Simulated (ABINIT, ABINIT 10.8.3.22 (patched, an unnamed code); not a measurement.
**CaS (Oldhamite): G0W0 with ABINIT, start to end**

How does a plane-wave GW calculation on CaS (Oldhamite) run from the first input to the gap?

Method: LDA and many-body steps on it, plane waves, in ABINIT 10.8.3.22 (patched build).

The database entry behind the starting cell differs from later determinations by our own check (0.1 to 0.3 % short, probably kX units), so it need not match the best structure at ambient conditions.

## 1. Set-up

The structure is cubic, space group Fm-3m (No. 225). The conventional cell has a = 5.686 Å, b = 5.686 Å, c = 5.686 Å, α = 90.00°, β = 90.00°, γ = 90.00°. Nearest to Ca lie 6 S at 2.84 Å. Nearest to S lie 6 Ca at 2.84 Å. Farther neighbours and most contacts between anions are not listed.

The cell and positions come from the Crystallography Open Database and are kept as given unless a step says otherwise.

## 2. Ground state

This step: ABINIT 10.8.3.22 (patched build); DFT, LDA, plane waves, norm-conserving pseudopotentials.

The ground-state density comes first.

Input file run.abi:

```
acell 3*1.0 Angstrom
rprim 
  -0.000000000000 2.843000000000 2.843000000000
  2.843000000000 -0.000000000000 2.843000000000
  2.843000000000 2.843000000000 -0.000000000000
ntypat 2
znucl 20 16
natom 2
typat 1 2
xred 
  0.000000000000 0.000000000000 0.000000000000
  0.500000000000 0.500000000000 0.500000000000
pp_dirpath "pseudos"
pseudos "Ca.upf, S.upf"
ecut 30
ngkpt 6 6 6
nshiftk 1
shiftk 0 0 0
kptopt 1
chksymbreak 0
nband 13
occopt 1
tolvrs 1e-10
nstep 60
prtwf 0
optforces 0
optstress 0
indata_prefix "in"
outdata_prefix "out"
tmpdata_prefix "tmp"
```

The run is started by

```
abinit run.abi > log
```

Numbers of over 12 decimals in the logs are rounded to 6 here.

What it wrote:

```text
.Version 10.8.3.22 of ABINIT. v10.8.2 released Aug 2026.

 Symmetries : space group Fm -3 m (#225); Bravais cF (face-center cubic)
================================================================================
 Values of the parameters that define the memory need of the present run
     intxc =       0    ionmov =       0      iscf =       7    lmnmax =       6
     lnmax =       6     mgfft =      40  mpssoang =       3    mqgrid =    3001
     natom =       2  nloc_mem =       1    nspden =       1   nspinor =       1
    nsppol =       1      nsym =      48    n1xccc =    2501    ntypat =       2
    occopt =       1   xclevel =       1
-    mband =          13        mffmem =           1         mkmem =          16
       mpw =        2457          nfft =       64000          nkpt =          16
================================================================================
  Rough estimation (10% accuracy) of disk space for files :
================================================================================

--------------------------------------------------------------------------------
------------- Echo of variables that govern the present computation ------------
--------------------------------------------------------------------------------
 -outvars: echo values of preprocessed input variables --------
            acell      1.8897261259E+00  1.8897261259E+00  1.8897261259E+00 Bohr

      chksymbreak           0
             ecut      3.00000000E+01 Hartree
-          fftalg         112

              ixc       -1012
              kpt      0.00000000E+00  0.00000000E+00  0.00000000E+00
                       1.66666667E-01  0.00000000E+00  0.00000000E+00
                       3.33333333E-01  0.00000000E+00  0.00000000E+00
                       5.00000000E-01  0.00000000E+00  0.00000000E+00
                       1.66666667E-01  1.66666667E-01  0.00000000E+00
                       3.33333333E-01  1.66666667E-01  0.00000000E+00
                       5.00000000E-01  1.66666667E-01  0.00000000E+00
                      -3.33333333E-01  1.66666667E-01  0.00000000E+00
                      -1.66666667E-01  1.66666667E-01  0.00000000E+00
   [... 5 further rows ...]
                      -3.33333333E-01  3.33333333E-01  1.66666667E-01
                      -3.33333333E-01  5.00000000E-01  1.66666667E-01
         kptrlatt        6    0    0      0    6    0      0    0    6
          kptrlen      4.55871010E+01
P           mkmem          16
            natom           2
            nband          13
            ngfft          40      40      40
             nkpt          16
            nstep          60
             nsym          48
           ntypat           2
              occ      2.000000  2.000000  2.000000  2.000000  2.000000  2.000000
                       2.000000  2.000000  0.000000  0.000000  0.000000  0.000000
                       0.000000
        optforces           0
        optstress           0
            prtwf           0
            rprim     -0.0000000000E+00  2.8430000000E+00  2.8430000000E+00
[...]
spgroup         225

           tolvrs      1.00000000E-10

             xred      0.0000000000E+00  0.0000000000E+00  0.0000000000E+00
[...]
znucl       20.00000   16.00000

================================================================================

 chkinp: Checking input parameters for consistency.

================================================================================
== DATASET  1 ==================================================================
-   mpi_nproc: 1, omp_nthreads: -1 (-1 if OMP is not activated)

--- !DatasetInfo
iteration_state: {dtset: 1, }
dimensions: {natom: 2, nkpt: 16, mband: 13, nsppol: 1, nspinor: 1, nspden: 1, mpw: 2457, }
cutoff_energies: {ecut:  30.0, pawecutdg:  -1.0, }
electrons: {nelect:   1.60000000E+01, charge:   0.00000000E+00, occopt:   1.00000000E+00, tsmear:   1.00000000E-02, }

 Real(R)+Recip(G) space primitive vectors, cartesian coordinates (Bohr,Bohr^-1):
 R(1)=  0.0000000  5.3724914  5.3724914  G(1)= -0.0930667  0.0930667  0.0930667
 R(2)=  5.3724914  0.0000000  5.3724914  G(2)=  0.0930667 -0.0930667  0.0930667
 R(3)=  5.3724914  5.3724914  0.0000000  G(3)=  0.0930667  0.0930667 -0.0930667
 Unit cell volume ucvol=  3.1013957E+02 bohr^3
 Angles (23,13,12)=  6.00000000E+01  6.00000000E+01  6.00000000E+01 degrees

 getcut: wavevector=  0.0000  0.0000  0.0000  ngfft=  40  40  40
         ecut(hartree)=     30.000   => boxcut(ratio)=   2.13522

--- Pseudopotential description ------------------------------------------------
- Ca Generated using ONCVPSP code by D. R. Hamann
- 20.00000  10.00000  180309                  znucl, zion, pspdat
12 -1012 2 -1 1724                            pspcod,pspxc,lmax,lloc,mmax
     nproj     2     2     2
  pspatm : epsatm=   12.51424511
         --- l  ekb(1:nproj) -->
[...]
pspatm: atomic psp has been read  and splines computed

- S Generated using ONCVPSP code by D. R. Hamann
- 16.00000   6.00000  180309                  znucl, zion, pspdat
12 -1012 2 -1 1132                            pspcod,pspxc,lmax,lloc,mmax
     nproj     2     2     2
  pspatm : epsatm=    8.64647033
         --- l  ekb(1:nproj) -->
[...]
2   -2.858321   -0.603195
 pspatm: atomic psp has been read  and splines computed

   3.38571447E+02                                ecore*ucvol(ha*bohr**3)
--------------------------------------------------------------------------------

_setup2: Arith. and geom. avg. npw (full set) are    2435.310    2435.294

================================================================================

--- !BeginCycle
iteration_state: {dtset: 1, }
solver: {iscf: 7, nstep: 60, nline: 4, wfoptalg: 0, }
tolerances: {tolvrs: 1.00E-10, }

     iter   Etot(hartree)      deltaE(h)  residm     vres2
 ETOT  1  -49.868067122344    -4.987E+01 8.537E-02 8.932E+01
 ETOT  2  -49.894340872730    -2.627E-02 1.508E-02 2.657E+01
 ETOT  3  -49.898501082656    -4.160E-03 1.001E-02 5.031E-02
 ETOT  4  -49.898519255377    -1.817E-05 5.961E-03 3.277E-03
 ETOT  5  -49.898519763110    -5.077E-07 6.895E-03 3.087E-04
 ETOT  6  -49.898519808101    -4.499E-08 3.694E-03 6.264E-06
 ETOT  7  -49.898519809202    -1.101E-09 3.738E-03 3.015E-08
 ETOT  8  -49.898519809210    -7.724E-12 1.059E-03 1.446E-09
 ETOT  9  -49.898519809208     1.727E-12 1.830E-03 8.812E-11

 At SCF step    9       vres2   =  8.81E-11 < tolvrs=  1.00E-10 =>converged.

--- !ResultsGS
iteration_state: {dtset: 1, }
comment   : Summary of ground state results
lattice_vectors:
- [ -0.0000000,   5.3724914,   5.3724914, ]
- [  5.3724914,  -0.0000000,   5.3724914, ]
- [  5.3724914,   5.3724914,  -0.0000000, ]
lattice_lengths: [   7.59785,    7.59785,    7.59785, ]
lattice_angles: [ 60.000,  60.000,  60.000, ] # degrees, (23, 13, 12)
lattice_volume:   3.1013957E+02
convergence: {deltae:  1.727E-12, res2:  8.812E-11, residm:  1.830E-03, diffor:  0.000E+00, }
etotal    :  -4.98985198E+01
entropy   :   0.00000000E+00
fermie    :   1.47128913E-01
cartesian_stress_tensor: null
pressure_GPa: null
xred      :
- [  0.0000E+00,   0.0000E+00,   0.0000E+00, Ca]
- [  5.0000E-01,   5.0000E-01,   5.0000E-01,  S]
cartesian_forces: null
force_length_stats: {min: null, max: null, mean: null, }

 Integrated electronic density in atomic spheres:
 ------------------------------------------------
 Atom  Sphere_radius  Integrated_density
    1        2.00000          7.56558769
    2        2.00000          3.89469646
================================================================================

 ----iterations are completed or convergence reached----

 Mean square residual over all n,k,spin=   20.689E-06; max=  18.305E-04
 reduced coordinates (array xred) for    2 atoms
       0.000000000000      0.000000000000      0.000000000000
       0.500000000000      0.500000000000      0.500000000000
 rms dE/dt=  0.0000E+00; max dE/dt=  0.0000E+00; dE/dt below (all hartree)
    1       0.000000000000      0.000000000000      0.000000000000
    2       0.000000000000      0.000000000000      0.000000000000

 cartesian coordinates (angstrom) at end:
    1      0.000000     0.000000     0.000000
    2      2.843000     2.843000     2.843000
 length scales=  1.889726125908  1.889726125908  1.889726125908 bohr
              =  1.000000000000  1.000000000000  1.000000000000 angstroms
 prteigrs : about to open file out_EIG
 Fermi (or HOMO) energy (hartree) =   0.14713   Average Vxc (hartree)=  -0.36058
 Eigenvalues (hartree) for nkpt=  16  k points:
 kpt#   1, nband= 13, wtk=  0.00463, kpt=  0.0000  0.0000  0.0000 (reduced coord)
  -1.27981   -0.58954   -0.58954   -0.58954   -0.26881    0.14713    0.14713    0.14713
   0.29054    0.29281    0.29281    0.29297    0.31628
 prteigrs : prtvol=0 or 1, do not print more k-points.

--- !EnergyTerms
iteration_state     : {dtset: 1, }
comment             : Components of total free energy in Hartree
kinetic             :  1.71524608161802E+01
hartree             :  9.38005661633221E+00
xc                  : -1.04869465069096E+01
Ewald energy        : -3.51005304371926E+01
psp_core            :  1.09167446765725E+00
local_psp           : -3.66112386280914E+01
non_local_psp       :  4.67600386281576E+00
total_energy        : -4.98985198092083E+01
total_energy_eV     : -1.35780789563110E+03
band_energy         : -6.05367905458798E+00

== END DATASET(S) ==============================================================
================================================================================

 -outvars: echo values of variables after computation  --------
           etotal     -4.9898519809E+01
            nband          13
             nkpt          16
          spgroup         225
 [... the other variables as echoed above ...]

 Calculation completed.
```

Wall time 12 s (1 MPI rank of Arm Neoverse V2, shared host); peak memory 0.08 GiB.

Numbers from this step:

| Quantity | Value |
| --- | --- |
| total energy | -1357.8079 eV |
| gap | 2.141 eV |
| k of the valence top | 0, 0, 0 |
| k of the conduction bottom | 0.5, 0.5, 0 |
| least direct gap | 2.965 eV |

The gap is indirect, with the least direct gap 0.82 eV higher.

(Part 1 of 3 ends here.)

[Paths, hosts, dates, memory and timing lines, banners, echoed tables and standing remarks are left out of the program output.]

[Logs are printed without paths, hosts, clocks, repeated set-up lines and the standing remarks that a program may print on its own settings, such as how far it seeks lower states.]

[Runs of the session that timed out or met a known fault of the program may be left out.]

[Hosts, paths, dates, database ids (printed as entryN), source tags and the programs' standing remarks are cut or masked in the printed files.]

[G0W0 gaps are taken among the corrected bands and points alone; a level outside them can change the order at an edge.]

[Where the unnamed code stands beside ABINIT at settings called matched, ABINIT's density can come from a denser mesh and the files from another edition; pairs whose starting gaps differed by over 0.03 eV were left out, so agreement reads better than it is.]
